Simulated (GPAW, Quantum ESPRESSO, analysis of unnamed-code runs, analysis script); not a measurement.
# Li_i (8-fold void) in Li2O (Fm-3m): levels and formation energies (Quantum ESPRESSO)

Aim: transition levels and formation energies of Li_i (8-fold void) in Li2O (Fm-3m), from a cell of 81 host atoms with 1 Li put in.

Method: Quantum ESPRESSO plane-wave DFT, PBEsol, GBRV 1.5 PBEsol potentials, in Quantum ESPRESSO 7.5.

**1. The starting structure**

The cell holds 82 atoms: 55 Li and 27 O. Cell: a = 9.719 Å, b = 9.719 Å, c = 9.719 Å, α = 60.0°, β = 60.0°, γ = 60.0°. It derives from Li2O (space group Fm-3m). Nearest the centre at fractional (0.167, 0.833, 0.833): Li82 at 0.00 Å, Li16 at 1.98 Å, Li22 at 1.98 Å, Li26 at 1.98 Å, Li53 at 1.98 Å, Li25 at 1.98 Å, Li8 at 1.98 Å, Li20 at 1.98 Å.

Coordinates:

```
CELL_PARAMETERS angstrom
0.00000 6.87259 6.87259
6.87259 0.00000 6.87259
6.87259 6.87259 0.00000
ATOMIC_POSITIONS crystal
Li 0.25000 0.25000 0.25000
Li 0.08333 0.08333 0.08333
O 0.00000 0.00000 0.00000
Li 0.25000 0.25000 0.58333
Li 0.08333 0.08333 0.41667
O 0.00000 0.00000 0.33333
Li 0.25000 0.25000 0.91667
Li 0.08333 0.08333 0.75000
O 0.00000 0.00000 0.66667
Li 0.25000 0.58333 0.25000
Li 0.08333 0.41667 0.08333
O 0.00000 0.33333 0.00000
Li 0.25000 0.58333 0.58333
Li 0.08333 0.41667 0.41667
O 0.00000 0.33333 0.33333
Li 0.25000 0.58333 0.91667
Li 0.08333 0.41667 0.75000
O 0.00000 0.33333 0.66667
Li 0.25000 0.91667 0.25000
Li 0.08333 0.75000 0.08333
O 0.00000 0.66667 0.00000
Li 0.25000 0.91667 0.58333
Li 0.08333 0.75000 0.41667
O 0.00000 0.66667 0.33333
Li 0.25000 0.91667 0.91667
Li 0.08333 0.75000 0.75000
O 0.00000 0.66667 0.66667
Li 0.58333 0.25000 0.25000
Li 0.41667 0.08333 0.08333
O 0.33333 0.00000 0.00000
Li 0.58333 0.25000 0.58333
Li 0.41667 0.08333 0.41667
O 0.33333 0.00000 0.33333
Li 0.58333 0.25000 0.91667
Li 0.41667 0.08333 0.75000
O 0.33333 0.00000 0.66667
Li 0.58333 0.58333 0.25000
Li 0.41667 0.41667 0.08333
O 0.33333 0.33333 0.00000
Li 0.58333 0.58333 0.58333
Li 0.41667 0.41667 0.41667
O 0.33333 0.33333 0.33333
Li 0.58333 0.58333 0.91667
Li 0.41667 0.41667 0.75000
O 0.33333 0.33333 0.66667
Li 0.58333 0.91667 0.25000
Li 0.41667 0.75000 0.08333
O 0.33333 0.66667 0.00000
Li 0.58333 0.91667 0.58333
Li 0.41667 0.75000 0.41667
O 0.33333 0.66667 0.33333
Li 0.58333 0.91667 0.91667
Li 0.41667 0.75000 0.75000
O 0.33333 0.66667 0.66667
Li 0.91667 0.25000 0.25000
Li 0.75000 0.08333 0.08333
O 0.66667 0.00000 0.00000
Li 0.91667 0.25000 0.58333
Li 0.75000 0.08333 0.41667
O 0.66667 0.00000 0.33333
Li 0.91667 0.25000 0.91667
Li 0.75000 0.08333 0.75000
O 0.66667 0.00000 0.66667
Li 0.91667 0.58333 0.25000
Li 0.75000 0.41667 0.08333
O 0.66667 0.33333 0.00000
Li 0.91667 0.58333 0.58333
Li 0.75000 0.41667 0.41667
O 0.66667 0.33333 0.33333
Li 0.91667 0.58333 0.91667
Li 0.75000 0.41667 0.75000
O 0.66667 0.33333 0.66667
Li 0.91667 0.91667 0.25000
Li 0.75000 0.75000 0.08333
O 0.66667 0.66667 0.00000
Li 0.91667 0.91667 0.58333
Li 0.75000 0.75000 0.41667
O 0.66667 0.66667 0.33333
Li 0.91667 0.91667 0.91667
Li 0.75000 0.75000 0.75000
O 0.66667 0.66667 0.66667
Li 0.16667 0.83333 0.83333
```

Screening for the image-charge correction: ε∞ = 2.94, ε0 = 7.43, from a response run on this crystal (DFPT, PBEsol, ph.x of Quantum ESPRESSO) at that run's own cell.

The cell's shortest repeat is 9.7 Å.

**2. Quantum ESPRESSO: the charge states**

Each charge needs its own total energy at its own relaxed structure. The first state starts from small random displacements of the atoms near the defect, and the others from the structure of a charge already relaxed. A uniform background keeps charged cells neutral.

Method: Quantum ESPRESSO plane-wave DFT, PBEsol, GBRV 1.5 PBEsol potentials. One state in full; the table below says how the others differ.

Input file pw.in:

```
&CONTROL
  calculation = 'relax'
  prefix = 'pwscf'
  outdir = './tmp'
  pseudo_dir = './pseudo'
  tprnfor = .true.
  disk_io = 'low'
  nstep = 70
  forc_conv_thr = 0.00078
  etot_conv_thr = 0.0001
/
&SYSTEM
  ibrav = 0
  nat = 82
  ntyp = 2
  ecutwfc = 40
  ecutrho = 324
  nbnd = 168
  occupations = 'smearing'
  smearing = 'fd'
  degauss = 0.00073499
  tot_charge = -1
  nosym = .true.
/
&ELECTRONS
  conv_thr = 8d-08
  electron_maxstep = 100
  mixing_beta = 0.5
/
&IONS
  ion_dynamics = 'bfgs'
/
ATOMIC_SPECIES
Li     6.9400 li_pbesol_v1.4.uspp.F.UPF
O     15.9990 o_pbesol_v1.2.uspp.F.UPF
CELL_PARAMETERS angstrom
   0.0000000000    6.8725859232    6.8725859232
   6.8725859232    0.0000000000    6.8725859232
   6.8725859232    6.8725859232    0.0000000000
ATOMIC_POSITIONS crystal
Li     0.2500000000    0.2500000000    0.2500000000
Li     0.0833333333    0.0833333333    0.0833333333
O     -0.0023595394    0.0010680967   -0.0041180774
[... 4 atom lines left out ...]
Li     0.0790976244    0.0888335559    0.7479647907
[... 7 atom lines left out ...]
Li     0.2528101431    0.5875186975    0.9119346141
[... 3 atom lines left out ...]
Li     0.0804659833    0.7493387056    0.0807361733
[... 1 atom line left out ...]
Li     0.2488730959    0.9155710585    0.5795461368
[... 2 atom lines left out ...]
Li     0.2500082518    0.9125002756    0.9224149176
Li     0.0837307133    0.7556049076    0.7457059721
[... 21 atom lines left out ...]
O      0.3276129858    0.6660886220    0.0030107349
[... 4 atom lines left out ...]
Li     0.4140525167    0.7488531043    0.7475384125
O      0.3290983752    0.6722929346    0.6670600697
[... 24 atom lines left out ...]
Li     0.9175348744    0.9146798480    0.9123473018
[... 2 atom lines left out ...]
Li     0.1680359701    0.8378794541    0.8329139177
K_POINTS crystal
1
0.25 0.25 0.25 1.0
```

Input file pp_potential.in:

```
&INPUTPP
  prefix = 'pwscf'
  outdir = './tmp'
  filplot = 'potential.dat'
  plot_num = 11
/
&PLOT
  nfile = 1
  filepp(1) = 'potential.dat'
  iflag = 3
  output_format = 6
  fileout = 'potential.cube'
/
```

Run with:

```
OMP_NUM_THREADS=1 mpirun -n 4 pw.x -in pw.in > pw.out
OMP_NUM_THREADS=1 mpirun -n 4 pp.x -in pp_potential.in > pp_potential.out
```

The log of the run:

```text
[shortened: banners, details of potentials and solvers, and blank lines are left out]
     one sub-group per band group will be used
     scalapack distributed-memory algorithm (size of sub-group:  2*  2 procs)
     bravais-lattice index     =            0
     lattice parameter (alat)  =      18.3668  a.u.
     unit-cell volume          =    4381.1400 (a.u.)^3
     number of atoms/cell      =           82
     number of atomic types    =            2
     number of electrons       =       328.00
     number of Kohn-Sham states=          168
     kinetic-energy cutoff     =      40.0000  Ry
     charge density cutoff     =     324.0000  Ry
     scf convergence threshold =      8.0E-08
     mixing beta               =       0.5000
     number of iterations used =            8  plain     mixing
     energy convergence thresh.=      1.0E-04
     force convergence thresh. =      7.8E-04
     Exchange-correlation= SLA  PW   PSX  PSC
                           (   1   4  10   8   0   0   0)
     nstep                     =           70
     crystal axes: (cart. coord. in units of alat)
               a(1) = (   0.000000   0.707107   0.707107 )
               a(2) = (   0.707107   0.000000   0.707107 )
               a(3) = (   0.707107   0.707107   0.000000 )
     PseudoPot. # 1 for Li read from file:
     li_pbesol_v1.4.uspp.F.UPF
     Pseudo is Ultrasoft, Zval =  3.0
     PseudoPot. # 2 for O  read from file:
     o_pbesol_v1.2.uspp.F.UPF
     Pseudo is Ultrasoft + core correction, Zval =  6.0
[...]
atomic species   valence    mass     pseudopotential
     Li                3.00     6.94000     Li( 1.00)
[...]
Total force =     0.005146     Total SCF correction =     0.000030
[...]
number of scf cycles    =  14
     number of bfgs steps    =  13
     energy             old  =   -1666.7612883508 Ry
     energy             new  =   -1666.7613546634 Ry
     CASE: energy            _new < energy            _old
     new trust radius        =       0.0100041342 bohr
[...]
ATOMIC_POSITIONS (crystal)
Li               0.2487403845        0.2487964306        0.2524018815
[...]
Self-consistent Calculation
     iteration #  1     ecut=    40.00 Ry     beta= 0.50
     total energy              =   -1666.76140785 Ry
     estimated scf accuracy    <       0.00007715 Ry
     iteration #  2     ecut=    40.00 Ry     beta= 0.50
[...]
total energy              =   -1666.76141932 Ry
     estimated scf accuracy    <          4.4E-09 Ry
     iteration #  9     ecut=    40.00 Ry     beta= 0.50
[...]
k = 0.1768 0.1768 0.1768 ( 18717 PWs)   bands (ev):
   -40.8899 -39.3898 -39.3625 -39.3582 -39.3554 -39.3452 -39.3416 -39.2896
[...]
the Fermi energy is     8.2994 ev
!    total energy              =   -1666.76141932 Ry
     estimated scf accuracy    <          6.3E-10 Ry
[...]
convergence has been achieved in   9 iterations
     Forces acting on atoms (cartesian axes, Ry/au):
     atom    1 type  1   force =    -0.00008310    0.00016904   -0.00005968
[...]
Total force =     0.003679     Total SCF correction =     0.000035
[...]
bfgs converged in  15 scf cycles and  14 bfgs steps
[...]
End of BFGS Geometry Optimization
     Final energy             =   -1666.7614193210 Ry
[...]
ATOMIC_POSITIONS (crystal)
Li               0.2487403845        0.2487964306        0.2524018815
[...]
JOB DONE.
```

Wall time 19 min (4 MPI ranks of Arm Neoverse V1, shared host); peak memory 2.1 GiB.

The runs, on 4 MPI ranks of Arm Neoverse V1, shared host:

```
charge  moment held (μB)                k-points   occupations        outcome  force calls  largest force component (eV/Å)     time
    −1           no spin  one point at (¼, ¼, ¼)         fixed  not converged            -                               -  8.5 min
    −1           no spin  one point at (¼, ¼, ¼)  0.01 eV wide      converged           15                           0.019   19 min
    +1           no spin  one point at (¼, ¼, ¼)         fixed      converged            8                           0.016  7.9 min
     0                 1  one point at (¼, ¼, ¼)         fixed      converged            6                           0.013   14 min
```

**3. Corrections and levels**

A charged cell interacts with its periodic copies and the background. The energy of a point charge, screened by the host's static dielectric constant, removes the leading part. The potential at far atoms (Gaussian weight of 0.7 Å), less the host's and less the model's, gives a shift, which enters times the charge.

The host is the defect-free supercell at the same k-points; band edges come from the unit cell, dense mesh. Chemical potentials: Li (bcc) and O (O2 molecule), in the same program.

Quantum ESPRESSO, by state, in eV:

| charge | moment (μB) | energy over the host, electrons at the valence top | point-charge term | shift at far sites | its spread | correction |
| --- | --- | --- | --- | --- | --- | --- |
| −1 | 0 | -186.292 | 0.323 | 0.207 | 0.051 | 0.116 |
| +1 | 0 | -197.334 | 0.323 | 0.017 | 0.040 | 0.341 |
| 0 | 1 | -191.820 | 0.000 | 0.114 | 0.036 | 0.000 |

Potentials at atomic sites for charge −1, some of the atoms:

```csv
atom,"distance from the model charge, at the starting site (Å)",potential less the host's (eV),point-charge model (eV)
Li26,2.123,-0.230,0.295
Li79,2.132,-0.187,0.291
O3,2.192,-0.022,0.267
Li56,3.809,0.078,-0.049
Li73,3.812,0.089,-0.049
Li74,3.816,0.093,-0.049
Li11,3.818,0.054,-0.050
Li61,3.819,0.051,-0.050
O39,4.001,0.005,-0.061
O18,4.008,0.000,-0.061
Li14,4.973,0.152,-0.090
Li7,4.992,0.112,-0.090
O66,5.102,0.068,-0.103
O75,5.120,0.180,-0.103
Li41,5.945,0.087,-0.134
Li37,5.949,0.085,-0.134
O69,6.869,-0.020,-0.154
```

Levels between the charges obtained, the lowest state of each, in eV from the valence top:

| level | corrected | uncorrected |
| --- | --- | --- |
| (+1/0) | 5.173 | 5.514 |
| (0/−1) | 5.645 | 5.528 |

Limit set by the element alone; other compounds of these elements are not counted. Chemical potentials from the elements' reference states: Li 0.00 eV, O -5.64 eV. Formation energy by charge state (Li-rich; gap 4.89 eV):

```csv
charge,at valence top (eV),at conduction bottom (eV),correction included (eV)
+1,-1.48,3.41,0.34
0,3.70,3.70,0.00
−1,9.34,4.45,0.12
```

```
Fermi level (eV)  lowest formation energy (eV)
            0.00                         -1.48
            0.44                         -1.03
            0.89                         -0.59
            1.33                         -0.14
            1.78                          0.30
            2.22                          0.75
            2.67                          1.19
            3.11                          1.64
            3.56                          2.08
            4.00                          2.53
            4.45                          2.97
            4.89                          3.41
```

Limit set by the element alone; other compounds of these elements are not counted. Chemical potentials from the elements' reference states: O 0.00 eV, Li -2.82 eV. Formation energies (O-rich), with the Fermi level at the valence top and at the conduction bottom (gap 4.89 eV):

| charge | at valence top (eV) | at conduction bottom (eV) | correction included (eV) |
| --- | --- | --- | --- |
| +1 | 1.34 | 6.23 | 0.34 |
| 0 | 6.52 | 6.52 | 0.00 |
| −1 | 12.16 | 7.27 | 0.12 |

| Fermi level (eV) | lowest formation energy (eV) |
| --- | --- |
| 0.00 | 1.34 |
| 0.44 | 1.79 |
| 0.89 | 2.23 |
| 1.33 | 2.68 |
| 1.78 | 3.12 |
| 2.22 | 3.57 |
| 2.67 | 4.01 |
| 3.11 | 4.46 |
| 3.56 | 4.90 |
| 4.00 | 5.35 |
| 4.45 | 5.79 |
| 4.89 | 6.23 |

**4. Results**

- gap of the host: 4.89 eV
- formation energy at charge plus 1, Fermi level at the valence top, the exchanged atoms from their elements: -1.48 eV

**Reading.** With Quantum ESPRESSO, Li_i (8-fold void) has no stable level inside the gap between charges −1 and +1 (the lowest state changes at (+1/0) 5.17 and (0/−1) 5.64 eV), in a gap of 4.89 eV. The largest correction, 0.341 eV at charge +1, is 0.323 eV from the point charge and 0.017 eV from the shift. Of the steps between neighbouring charges, (+1/0) (5.17 eV) and (0/−1) (5.64 eV) lie outside the gap. Where such a step puts a carrier into a host band, it costs more at these k-points than at the band edge (no band-filling term is applied), and its value means little; where the carrier stays bound, the too small gap or a large relaxation puts the step outside. At charge 0 the farther half of the atoms holds 51 % of the site moments, so the unpaired carrier is spread over the cell. At charge −1 and 0 the highest filled level, taken at these k-points, reaches the height of the host's conduction bottom or passes it, so a bound state there is at best a resonance with the band. Under Li-rich conditions the lowest formation energy of the charges run is negative for Fermi levels from 0.00 to 1.48 eV. Where the chemical potentials rest on the O2 molecule, as in the limit rich in that element, it is taken at 0 K, with no correction of the binding and no zero-point energy. Keep in mind: one k-point off the zone centre stands for the whole zone; PBEsol makes the gap too small and tends to spread out bound carriers.

[Logs are printed without paths, hosts, clocks, repeated set-up lines and the standing remarks that a program may print on its own settings, such as how far it seeks lower states.]

[Hosts, paths, dates, database ids (printed as entryN), source tags and the programs' standing remarks are cut or masked in the printed files.]

[Where a table of states has a column of steps, it counts the stored structures, which are thinned; the runs took as many ionic steps or more.]

[For some hosts the program warned that the k-mesh of the response run may be too coarse for force constants and the static dielectric constant; such warnings are not shown here.]
